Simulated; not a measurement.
# Lattice dynamics of La2O3 (P-3m1)

Aim: the vibrations of La2O3 (P-3m1), their spectra, and whether the structure is stable.

Main program and level: unnamed code; DFT PBE, scalar-relativistic, plane waves, PAW; PAW set soft_1.

### Step 1. Set-up

Symmetry: P-3m1, No. 164, trigonal system. Conventional cell: a = 3.931 Å, b = 3.931 Å, c = 6.112 Å, α = 90.00°, β = 90.00°, γ = 120.00°. La has 7 O at 2.36 to 2.72 Å nearest. O has 4 La at 2.36 to 2.44 Å nearest. O has 6 La at 2.72 Å nearest. Farther neighbours and most contacts between anions are not listed.

### Step 2. Bringing the structure to rest

Harmonic phonons are second derivatives at a point where the forces vanish, and they are wanted at zero stress, so atoms and cell are relaxed first.

input.yaml reads:

```yaml
crystal:
  lattice:
    - [3.930777878, 0.0, 0.0]
    - [-1.965388939, 3.404153499, 0.0]
    - [0.0, 0.0, 6.11195352]
  atoms:
    - { symbol: La, position: [0.66666667, 0.33333333, 0.75376432] }
    - { symbol: La, position: [0.33333333, 0.66666667, 0.24623568] }
    - { symbol: O, position: [0.66666667, 0.33333333, 0.35410935] }
    - { symbol: O, position: [0.33333333, 0.66666667, 0.64589065] }
    - { symbol: O, position: [0.0, 0.0, 0.0] }
kpoints:
  mp_grid: { grid: [6, 6, 4] }
hamiltonian:
  xc: pbe
  pseudopotentials: { kind: paw, paw: { folder: soft_1 } }
scf:
  occupations: { method: gaussian, width: 0.02 }
output:
  forces: true
  stress: true
  eigenvalues: true
  write_density: true
  write_potential: true
  elf: true
  volumetric_format: npy
relax:
  adjacent_minimum: "off"
  f_tol: 0.005
  max_steps: 80
  cell: { stress_tol: 0.05 }
```

Command:

```bash
$ dft run input.yaml --threads 4 --pin off --max-ram 15360MiB --backend cpu --events-out ev --progress --plain --runs-dir out
```

Numbers of over 12 decimals in the logs are rounded to 6 here.

Log:

```text
Engine: dft, aarch64-unknown-linux-gnu
Pseudopotentials: kind: paw
Pseudopotential: La, paw, valence charge 11, recommended cutoff 420 eV (normal), soft_1/La.paw
Pseudopotential: O, paw, valence charge 6, recommended cutoff 420 eV (normal), soft_1/O.paw
Functional definition: PBE
  parameter kappa = 0.804
  parameter beta = 0.066725
  exchange = pbe_x(kappa = kappa, mu = beta*pi^2/3)
  correlation = pbe_c(beta = beta)
Crystal: 5 atoms, lattice volume = 81.784 Å³
Basis set: ecut = 420 eV, 1641 PW (Γ), exchange–correlation on 54×54×90 points (8 copies of the dense FFT grid, shifted against one another)
Bands: 25, of which v1, the nominal top of the filled ones, is band 20 counted from 1 (19 counted from 0)
Symmetry: 12 space group operations
Space group: P-3m1 (ITA 164), of the structure as read, at distance tolerance 4.3e-5 Å
k-points: 24 of 144
Non-local potential: La, projectors of the file, l = 0: 3, l = 1: 2, l = 2: 2, l = 3: 3
Non-local potential: O, projectors of the file, l = 0: 2, l = 1: 2, l = 2: 1
PAW form: soft (Blöchl's): semilocal exchange-correlation on the pseudo side does not see the compensation charge
PAW one-centre angular grid: La, 590 points (default); XC on 64 Gauss nodes
PAW one-centre angular grid: O, 110 points (default); XC on 64 Gauss nodes
Initial density: superposition of atomic densities (chi_scale 0.1, normalization cell, long waves kept (reshape's long-wave potential 0.03 eV rms))
Initial wavefunctions: pseudopotential atomic-orbital guess
Functional: x = pbe(κ = 0.804, μ = 0.219515), c = pbe(β = 0.066725)
SCF iter   1: F=—  HF=-14212.845437 eV  |F-HF|=—  |Δ(HF+E_count)|=         —  Δρ=6.10e-2  dr2=2.88e0  ethr=3.10e-3  ⟨swp⟩=5.2  Hψ=2735  notcnv=0
preconditioner: auto → Resta (q_TF=auto, 2.422 Å⁻¹)  ε∞=5.5  [insulator: Δε(μ)=2.935 eV  Ē_g=11.660 eV  σ=0.020 eV  W_gap=1.00  n_scr=22 (ndim 8)  ℏωp=24.6 eV  f_vac=0.000  D(μ)=0.00/eV (n_scr^D=0)  ε∞_Penn≈5.5]
SCF iter   2: F=—  HF=-14212.537752 eV  |F-HF|=—  |Δ(HF+E_count)|=   3.08e-1  Δρ=3.03e-2  dr2=9.50e-1  ethr=3.10e-3  ⟨swp⟩=5.4  Hψ=1556  notcnv=0  defer=25
SCF iter   3: F=—  HF=-14212.464236 eV  |F-HF|=—  |Δ(HF+E_count)|=   7.35e-2  Δρ=1.62e-2  dr2=2.69e-1  ethr=2.38e-3  ⟨swp⟩=2.4  Hψ=986  notcnv=0  defer=24
SCF iter   4: F=—  HF=-14212.480965 eV  |F-HF|=—  |Δ(HF+E_count)|=   1.67e-2  Δρ=6.28e-3  dr2=4.32e-2  ethr=6.72e-4  ⟨swp⟩=4.6  Hψ=1312  notcnv=0  defer=24
SCF iter   5: F=—  HF=-14212.486328 eV  |F-HF|=—  |Δ(HF+E_count)|=   5.36e-3  Δρ=3.53e-3  dr2=1.09e-2  ethr=1.08e-4  ⟨swp⟩=6.0  Hψ=1394  notcnv=0  defer=25
SCF iter   6: F=—  HF=-14212.486929 eV  |F-HF|=—  |Δ(HF+E_count)|=   6.01e-4  Δρ=9.86e-4  dr2=8.95e-4  ethr=2.73e-5  ⟨swp⟩=3.1  Hψ=968  notcnv=0  defer=25
SCF iter   7: F=—  HF=-14212.488462 eV  |F-HF|=—  |Δ(HF+E_count)|=   1.53e-3  Δρ=2.15e-4  dr2=4.82e-5  ethr=2.24e-6  ⟨swp⟩=3.2  Hψ=1176  notcnv=0  defer=24
SCF iter   8: F=—  HF=-14212.488527 eV  |F-HF|=—  |Δ(HF+E_count)|=   6.57e-5  Δρ=5.65e-5  dr2=3.46e-6  ethr=1.20e-7  ⟨swp⟩=2.2  Hψ=1100  notcnv=0  defer=24
SCF iter   9: F=—  HF=-14212.488531 eV  |F-HF|=—  |Δ(HF+E_count)|=   3.14e-6  Δρ=1.66e-5  dr2=2.50e-7  ethr=8.65e-9  ⟨swp⟩=2.2  Hψ=1015  notcnv=0  defer=24
SCF iter  10: F=-14212.488531 eV  HF=-14212.488531 eV  |F-HF|=4.52e-9  |Δ(HF+E_count)|=   8.13e-8  Δρ=2.87e-6  dr2=9.11e-9  ethr=2.50e-10  ⟨swp⟩=20.2  Hψ=5634  notcnv=0
SCF 1 converged in 10 iterations: F = -14212.488531 eV  dr2 = 9.11e-9
  greatest PAW one-centre occupation: 0.971 electrons in one spin orbital (limit 2), on the La atom at site 1 (counted from 0), in its partial waves of l = 0
relax step   1: F+E_penalty+E_count = -14212.48853063 eV  Δ(F+E_penalty+E_count) = +0.000e0 eV  max|allowed force component| = 1.719e-2 eV/Å  Δτ_max = 0.0000 Å  P = +1.910 GPa  Ω = 81.784 Å³  (10 SCF iters, dr2 threshold 1.00e-7 eV, accepted)
Crystal: 5 atoms, lattice volume = 85.621 Å³
Basis set: ecut = 420 eV, 1701 PW (Γ), exchange–correlation on 54×54×90 points (8 copies of the dense FFT grid, shifted against one another)
Initial density: handed on by an earlier stage of this run
Initial wavefunctions: those handed on with the density
iter 1 solved again at ethr=9.67e-5 eV; its pass at ethr=3.10e-3 eV (dr2=3.87e-2 eV) is discarded
SCF iter   1: F=—  HF=-14212.467266 eV  |F-HF|=—  |Δ(HF+E_count)|=         —  Δρ=4.85e-3  dr2=3.92e-2  ethr=9.67e-5  ⟨swp⟩=2.2  Hψ=5214  notcnv=0
preconditioner: auto → Resta (q_TF=auto, 2.403 Å⁻¹)  ε∞=4.8  [insulator: Δε(μ)=3.609 eV  Ē_g=12.382 eV  σ=0.020 eV  W_gap=1.00  n_scr=22 (ndim 8)  ℏωp=24.1 eV  f_vac=0.026  D(μ)=0.00/eV (n_scr^D=0)  ε∞_Penn≈4.8]
SCF iter   2: F=—  HF=-14212.460769 eV  |F-HF|=—  |Δ(HF+E_count)|=   6.50e-3  Δρ=2.58e-3  dr2=8.45e-3  ethr=9.67e-5  ⟨swp⟩=5.1  Hψ=1333  notcnv=0
SCF iter   3: F=—  HF=-14212.459669 eV  |F-HF|=—  |Δ(HF+E_count)|=   1.10e-3  Δρ=1.97e-3  dr2=4.03e-3  ethr=2.11e-5  ⟨swp⟩=4.0  Hψ=1287  notcnv=0
SCF iter   4: F=—  HF=-14212.459079 eV  |F-HF|=—  |Δ(HF+E_count)|=   5.90e-4  Δρ=3.98e-4  dr2=1.56e-4  ethr=1.01e-5  ⟨swp⟩=3.9  Hψ=1129  notcnv=0  defer=1
SCF iter   5: F=—  HF=-14212.459080 eV  |F-HF|=—  |Δ(HF+E_count)|=   9.30e-7  Δρ=3.40e-4  dr2=9.72e-5  ethr=3.90e-7  ⟨swp⟩=2.3  Hψ=1065  notcnv=0  defer=1
SCF iter   6: F=—  HF=-14212.459071 eV  |F-HF|=—  |Δ(HF+E_count)|=   9.28e-6  Δρ=8.17e-5  dr2=5.68e-6  ethr=2.43e-7  ⟨swp⟩=2.0  Hψ=836  notcnv=0  defer=1
SCF iter   7: F=-14212.459079 eV  HF=-14212.459079 eV  |F-HF|=7.32e-7  |Δ(HF+E_count)|=   8.23e-6  Δρ=1.77e-5  dr2=3.77e-7  ethr=1.25e-9  ⟨swp⟩=13.2  Hψ=5973  notcnv=0
SCF 2 converged in 7 iterations: F = -14212.459079 eV  dr2 = 3.77e-7
relax step   2: F+E_penalty+E_count = -14212.45907949 eV  Δ(F+E_penalty+E_count) = +2.945e-2 eV  max|allowed force component| = 3.693e-1 eV/Å  Δτ_max = 0.0376 Å  P = -2.672 GPa  Ω = 85.621 Å³  energy of the carried Pulay correction = -5.995e-3 eV  (7 SCF iters, dr2 threshold 5.00e-7 eV, rejected (line search))
Crystal: 5 atoms, lattice volume = 83.174 Å³
iter 1 solved again at ethr=4.99e-5 eV; its pass at ethr=3.10e-3 eV (dr2=2.00e-2 eV) is discarded
SCF iter   1: F=—  HF=-14212.499026 eV  |F-HF|=—  |Δ(HF+E_count)|=         —  Δρ=3.59e-3  dr2=2.06e-2  ethr=4.99e-5  ⟨swp⟩=2.5  Hψ=4943  notcnv=0
preconditioner: auto → Resta (q_TF=auto, 2.415 Å⁻¹)  ε∞=4.9  [insulator: Δε(μ)=3.836 eV  Ē_g=12.429 eV  σ=0.020 eV  W_gap=1.00  n_scr=22 (ndim 8)  ℏωp=24.4 eV  f_vac=0.021  D(μ)=0.00/eV (n_scr^D=0)  ε∞_Penn≈4.9]
SCF iter   2: F=—  HF=-14212.495410 eV  |F-HF|=—  |Δ(HF+E_count)|=   3.62e-3  Δρ=1.87e-3  dr2=4.06e-3  ethr=4.99e-5  ⟨swp⟩=4.5  Hψ=1173  notcnv=0
SCF iter   3: F=—  HF=-14212.494728 eV  |F-HF|=—  |Δ(HF+E_count)|=   6.82e-4  Δρ=1.25e-3  dr2=1.62e-3  ethr=1.01e-5  ⟨swp⟩=3.2  Hψ=1184  notcnv=0
SCF iter   4: F=—  HF=-14212.494471 eV  |F-HF|=—  |Δ(HF+E_count)|=   2.57e-4  Δρ=2.60e-4  dr2=5.94e-5  ethr=4.04e-6  ⟨swp⟩=2.7  Hψ=948  notcnv=0
SCF iter   5: F=—  HF=-14212.494472 eV  |F-HF|=—  |Δ(HF+E_count)|=   1.00e-6  Δρ=2.31e-4  dr2=4.29e-5  ethr=1.48e-7  ⟨swp⟩=2.0  Hψ=1072  notcnv=0
SCF iter   6: F=—  HF=-14212.494468 eV  |F-HF|=—  |Δ(HF+E_count)|=   4.07e-6  Δρ=4.80e-5  dr2=2.10e-6  ethr=1.07e-7  ⟨swp⟩=2.0  Hψ=815  notcnv=0
SCF iter   7: F=—  HF=-14212.494470 eV  |F-HF|=—  |Δ(HF+E_count)|=   2.41e-6  Δρ=9.72e-6  dr2=1.04e-7  ethr=5.24e-9  ⟨swp⟩=2.2  Hψ=1015  notcnv=0
SCF iter   8: F=—  HF=-14212.494471 eV  |F-HF|=—  |Δ(HF+E_count)|=   2.49e-7  Δρ=3.02e-6  dr2=6.91e-9  ethr=2.60e-10  ⟨swp⟩=2.0  Hψ=998  notcnv=0
SCF iter   9: F=—  HF=-14212.494471 eV  |F-HF|=—  |Δ(HF+E_count)|=   2.55e-8  Δρ=4.87e-7  dr2=1.84e-10  ethr=1.73e-11  ⟨swp⟩=2.0  Hψ=1027  notcnv=0
SCF iter  10: F=-14212.494471 eV  HF=-14212.494471 eV  |F-HF|=9.09e-12  |Δ(HF+E_count)|=  5.31e-10  Δρ=7.83e-8  dr2=4.70e-12  ethr=1.00e-12  ⟨swp⟩=9.2  Hψ=3813  notcnv=0
SCF 3 converged in 10 iterations: F = -14212.494471 eV  dr2 = 4.70e-12
relax step   3: F+E_penalty+E_count = -14212.49447057 eV  Δ(F+E_penalty+E_count) = -5.940e-3 eV  max|allowed force component| = 3.246e-2 eV/Å  Δτ_max = 0.0087 Å  P = -0.021 GPa  Ω = 83.174 Å³  energy of the carried Pulay correction = -2.204e-3 eV  (10 SCF iters, accepted)
[...]
relax step   4: F+E_penalty+E_count = -14212.49459915 eV  Δ(F+E_penalty+E_count) = -1.286e-4 eV  max|allowed force component| = 2.032e-2 eV/Å  Δτ_max = 0.0010 Å  P = -0.006 GPa  Ω = 83.152 Å³  energy of the carried Pulay correction = -2.169e-3 eV  (4 SCF iters, dr2 threshold 7.37e-8 eV, accepted)
[...]
relax step   5: F+E_penalty+E_count = -14212.49473322 eV  Δ(F+E_penalty+E_count) = -1.341e-4 eV  max|allowed force component| = 5.247e-3 eV/Å  Δτ_max = 0.0027 Å  P = +0.023 GPa  Ω = 83.155 Å³  energy of the carried Pulay correction = -2.174e-3 eV  (5 SCF iters, dr2 threshold 5.44e-8 eV, accepted)
[...]
relax step   6: F+E_penalty+E_count = -14212.49472653 eV  Δ(F+E_penalty+E_count) = +6.688e-6 eV  max|allowed force component| = 2.257e-4 eV/Å  Δτ_max = 0.0002 Å  P = -0.002 GPa  Ω = 83.162 Å³  energy of the carried Pulay correction = -2.185e-3 eV  (6 SCF iters, dr2 threshold 1.72e-9 eV, accepted)
[...]
relax step   7: F+E_penalty+E_count = -14212.49723316 eV  Δ(F+E_penalty+E_count) = -2.507e-3 eV  max|allowed force component| = 1.976e-4 eV/Å  Δτ_max = 0.0000 Å  P = +0.057 GPa  Ω = 83.162 Å³  stress off target by 9.05e-2 GPa  SCF on the basis re-selected at this cell (its energy is not comparable with the rows above)  (7 SCF iters)
[...]
relax step   8: F+E_penalty+E_count = -14212.49717078 eV  Δ(F+E_penalty+E_count) = +6.239e-5 eV  max|allowed force component| = 1.058e-3 eV/Å  Δτ_max = 0.0003 Å  P = +0.004 GPa  Ω = 83.210 Å³  energy of the carried Pulay correction = -7.845e-5 eV  (5 SCF iters, dr2 threshold 2.05e-8 eV, accepted)
iter 1 solved again at ethr=2.96e-8 eV; its pass at ethr=3.10e-3 eV (dr2=1.19e-5 eV) is discarded
SCF iter   1: F=—  HF=-14212.497267 eV  |F-HF|=—  |Δ(HF+E_count)|=         —  Δρ=6.42e-6  dr2=1.63e-8  ethr=2.96e-8  ⟨swp⟩=4.8  Hψ=4937  notcnv=0
SCF iter   2: F=—  HF=-14212.497250 eV  |F-HF|=—  |Δ(HF+E_count)|=   1.75e-5  Δρ=3.50e-6  dr2=3.31e-9  ethr=4.07e-11  ⟨swp⟩=3.0  Hψ=1508  notcnv=0
SCF iter   3: F=—  HF=-14212.497250 eV  |F-HF|=—  |Δ(HF+E_count)|=   3.95e-9  Δρ=1.85e-6  dr2=1.40e-9  ethr=8.28e-12  ⟨swp⟩=2.5  Hψ=866  notcnv=0
SCF iter   4: F=—  HF=-14212.497250 eV  |F-HF|=—  |Δ(HF+E_count)|=   2.22e-9  Δρ=9.82e-7  dr2=7.50e-10  ethr=3.50e-12  ⟨swp⟩=2.0  Hψ=991  notcnv=0
SCF iter   5: F=—  HF=-14212.497250 eV  |F-HF|=—  |Δ(HF+E_count)|=    0.00e0  Δρ=3.93e-7  dr2=8.03e-11  ethr=1.88e-12  ⟨swp⟩=2.0  Hψ=983  notcnv=0
SCF iter   6: F=—  HF=-14212.497250 eV  |F-HF|=—  |Δ(HF+E_count)|=  1.11e-10  Δρ=2.57e-7  dr2=5.39e-11  ethr=1.00e-12  ⟨swp⟩=8.4  Hψ=3390  notcnv=0
SCF iter   7: F=-14212.497250 eV  HF=-14212.497250 eV  |F-HF|=5.46e-12  |Δ(HF+E_count)|=  7.28e-12  Δρ=2.72e-8  dr2=3.11e-13  ethr=1.00e-12  ⟨swp⟩=6.0  Hψ=3013  notcnv=0
SCF 9 converged in 7 iterations: F = -14212.497250 eV  dr2 = 3.11e-13
relax step   9: F+E_penalty+E_count = -14212.49724977 eV  Δ(F+E_penalty+E_count) = -7.899e-5 eV  max|allowed force component| = 1.033e-3 eV/Å  Δτ_max = 0.0000 Å  P = +0.005 GPa  Ω = 83.210 Å³  stress off target by 1.04e-2 GPa  SCF on the basis re-selected at this cell (its energy is not comparable with the rows above)  (7 SCF iters)
basis re-selected at this cell: Δ(F+E_penalty+E_count) = -7.899e-5 eV, ΔP = +0.001 GPa vs the last step (what re-selecting the basis moved, of the pressure what is left beyond the Pulay correction that the steps carried, after the strain that the cell walked since its last selection, with what the two solves' SCF thresholds leave and, on support functions, any second-order correction that the steps lacked; it is no m [...]
SCF converged after 7 iterations
Free energy (F): -14212.497250 eV
Harris-Foulkes:  -14212.497250 eV  (|F-HF|=5.46e-12)
Internal energy: -14212.497250 eV  (E = F + TS)
E sigma→0 (E₀):  -14212.497250 eV
Fermi energy:    11.317721 eV
--- Per-component energies (eV) ---
  E_band       = -18.622578
  E_kinetic    = 879.877895
  E_local      = -1516.114593  (includes V_loc(G=0)·N_el)
  E_nonlocal   = 331.261125
  E_hartree    = 565.169672
  E_xc         = -503.917272
  E_vxc        = -568.402319  (∫ρ·V_xc dr)
  E_paw        = -11320.967165  (= ΣΔE_a)
  E_vpaw       = -275.586289  (= ΣTr[D̂ρ^β])
  E_aug_tail   = 0.002256  (compensation charges beyond the density's cutoff)
  E_ewald      = -2647.809167
  E_smearing   = -0.000000  (= −TS)
  E_closure    = 0.000000  (closes the sum)
  Σ components = -14212.497250   (vs F -14212.497250, Δ=0.00e0)
--- Forces (eV/Å), atoms counted from 1 ---
  atom   1  La    -0.00000000     0.00000000     0.00021348
  atom   2  La     0.00000000    -0.00000000    -0.00021348
  atom   3  O      0.00000000    -0.00000000     0.00103287
  atom   4  O      0.00000000     0.00000000    -0.00103287
  atom   5  O     -0.00000000    -0.00000000     0.00000000
  max |Σ_I F_I| component: 1.62e-17 eV/Å
--- Stress (GPa, compression-positive) ---
        0.002417       0.000000      -0.000000
        0.000000       0.002417       0.000000
       -0.000000       0.000000       0.010437
  P = ⅓ Tr σ = 0.0051 GPa (0.051 kbar)
--- Band table (eV; the first three rows and the last of 24) ---
  k-point 0: bands = [... 16 lower, 7.7870, 9.0558, 9.0558, 9.3093, 13.6308, 13.9905, 13.9905, 14.4481, ... 1 higher]
  k-point 1: bands = [... 16 lower, 8.1304, 9.0212, 9.0958, 9.0958, 13.7709, 14.0405, 14.0405, 14.4477, ... 1 higher]
  k-point 2: bands = [... 16 lower, 8.4269, 8.6499, 9.1413, 9.1413, 14.0001, 14.0852, 14.0852, 14.2292, ... 1 higher]
  k-point 23: bands = [... 16 lower, 8.8626, 9.1314, 9.1314, 9.1751, 13.6089, 14.1815, 14.2213, 14.2213, ... 1 higher]
--- Relaxed structure (7 steps of the walk, 6 accepted, 2 SCFs on fresh bases) ---
  F+E_penalty+E_count = -14212.49724977 eV   max|allowed force component| = 1.033e-3 eV/Å   (the final SCF, on the basis selected at the relaxed cell)
  cell:  # Å, volume = 83.2103 Å³
    - [3.940587, 0, 7.497009990136367e-18]
    - [-1.970293, 3.412648, -3.748504995068184e-18]
    - [1.1657076034497624e-17, 0, 6.187632]
  atoms:
    - { symbol: La, position: [0.666667, 0.333333, 0.752636] }
    - { symbol: La, position: [0.333333, 0.666667, 0.247364] }
    - { symbol: O, position: [0.666667, 0.333333, 0.354662] }
    - { symbol: O, position: [0.333333, 0.666667, 0.645338] }
    - { symbol: O, position: [0, 0, 0] }
```

Run time: 19 s. Hardware: 4 threads of Arm Neoverse N1, shared host; peak memory 0.42 GiB; 69 s of CPU time.

Relaxation path:

```csv
step,energy less that of the first step (eV),largest force component (eV/Å),pressure (GPa),volume (Å³)
1,0.0000,0.0172,1.91,81.78
2,0.0295,0.3693,-2.67,85.62
3,-0.0059,0.0325,-0.02,83.17
4,-0.0061,0.0203,-0.01,83.15
5,-0.0062,0.0052,0.02,83.16
6,-0.0062,0.0002,0.00,83.16
7*,-0.0087,0.0002,0.06,83.16
8,-0.0086,0.0011,0.00,83.21
9*,-0.0087,0.0010,0.01,83.21
```

Relaxation steps marked * repeat the geometry before them on a plane-wave basis chosen anew for their cell, so energy and pressure can jump there. Relaxation step 2 was tried and not accepted.

Forces are held to the 12 operations that the run works with; a distortion that breaks them can't arise in this run.

```csv
"conventional cell, symmetrised",before,after,change
a (Å),3.931,3.941,+0.2 %
b (Å),3.931,3.941,+0.2 %
c (Å),6.112,6.188,+1.2 %
volume (Å³/atom),16.36,16.64,+1.7 %
```

The relaxed structure:

```cif
data_structure
_symmetry_space_group_name_H-M 'P 1'
_symmetry_Int_Tables_number 1
_cell_length_a 3.9406
_cell_length_b 3.9406
_cell_length_c 6.1876
_cell_angle_alpha 90.000
_cell_angle_beta 90.000
_cell_angle_gamma 120.000
_cell_volume 83.21
loop_
_atom_site_label
_atom_site_type_symbol
_atom_site_fract_x
_atom_site_fract_y
_atom_site_fract_z
_atom_site_occupancy
La1 La 0.66667 0.33333 0.75264 1
La2 La 0.33333 0.66667 0.24736 1
O3 O 0.66667 0.33333 0.35466 1
O4 O 0.33333 0.66667 0.64534 1
O5 O 0.00000 0.00000 0.00000 1
```

This step gave:

```
pressure           : 0.005091 GPa
gap on the k-mesh  : 3.834 eV
volume per atom    : 16.64 Å³
direct gap on mesh : 3.965 eV
```

ELF in the ac plane at fractional y = 0.333, with atoms of La and O within 0.2 Å of it. It is the smooth field of the valence electrons, not physical close to the nuclei.

Ten even steps from '_' (0.03) to '@' (0.83), each cell a mean:
```
::==++==::..__::==++==--..__
..::--::..__::##%%@@@@##==..
__________::**@@@@@@@@@@%%--
..________==%%@@##==**@@@@**
..______..++@@%%--__..##@@##
....::::..==@@%%==..::##@@**
..::==--..--##@@%%**##@@%%==
..--++==::..==%%@@@@@@%%**::
..--++==::__..--++**++==..__
__..::::..____..::::::..____
____________::++######**--..
__________::++@@@@@@@@@@##--
____....__::**@@%%**##@@%%==
..::==--..::**@@%%++**@@%%--
::==##**--..==@@@@%%%%@@**::
::++##**==..::##@@@@@@%%==..
::==++++--....==**####++..__
..::::::..____..::----..____
__......____________________
..::::::....________________
::======--..______________..
```
Columns run along a (3.9 Å), rows up along c (6.2 Å). Atoms in or near the plane, at fractional coordinates: La at (0.67, 0.75), O at (0.67, 0.35).

Electrostatic potential energy in the ac plane at fractional y = 0.333, with atoms of La and O within 0.2 Å of it. With pseudopotentials it is smooth inside the atoms' cores, unlike the true potential.

Ten even steps from '_' (-29 eV) to '@' (14 eV), each cell a mean:
```
@@@@@@@@@@@@@@%%######%%%%@@
@@@@@@@@@@@@%%**++====**##%%
@@@@@@@@@@%%**--______::++##
%%@@@@@@@@##==____....__::**
%%@@@@@@%%**--__::**==__..++
%%@@@@@@%%##--__::++--__..++
%%@@@@@@@@##++..________--**
@@@@@@@@@@%%##==::....--**%%
@@@@@@@@@@@@%%##**++**##%%@@
@@@@@@@@@@@@@@@@%%%%%%%%@@@@
@@@@@@@@@@@@@@@@%%%%%%@@@@@@
@@@@@@@@@@@@@@%%==::--##@@@@
@@%%%%%%@@@@@@++..____--%%@@
%%%%####%%@@@@==______::%%@@
%%########%%@@**::....++@@@@
%%##****##%%@@@@%%**##@@@@%%
%%########%%@@@@@@@@@@@@@@@@
%%%%%%%%%%@@@@@@@@@@@@@@@@@@
@@@@%%%%@@@@@@@@@@@@@@@@@@@@
@@@@@@@@@@@@@@@@@@@@@@@@@@@@
@@@@@@@@@@@@@@@@@@@@@@@@@@@@
```
Columns run along a (3.9 Å; values clipped at the 3rd and 97th percentile), rows up along c (6.2 Å). Atoms in or near the plane, at fractional coordinates: La at (0.67, 0.75), O at (0.67, 0.35).

[end of part 1 of 2]

[Logs are printed without paths, hosts, clocks, repeated set-up lines and the standing remarks that a program may print on its own settings, such as how far it seeks lower states.]

[Hosts, paths, dates, database ids (printed as entryN), source tags and the programs' standing remarks are cut or masked in the printed files.]
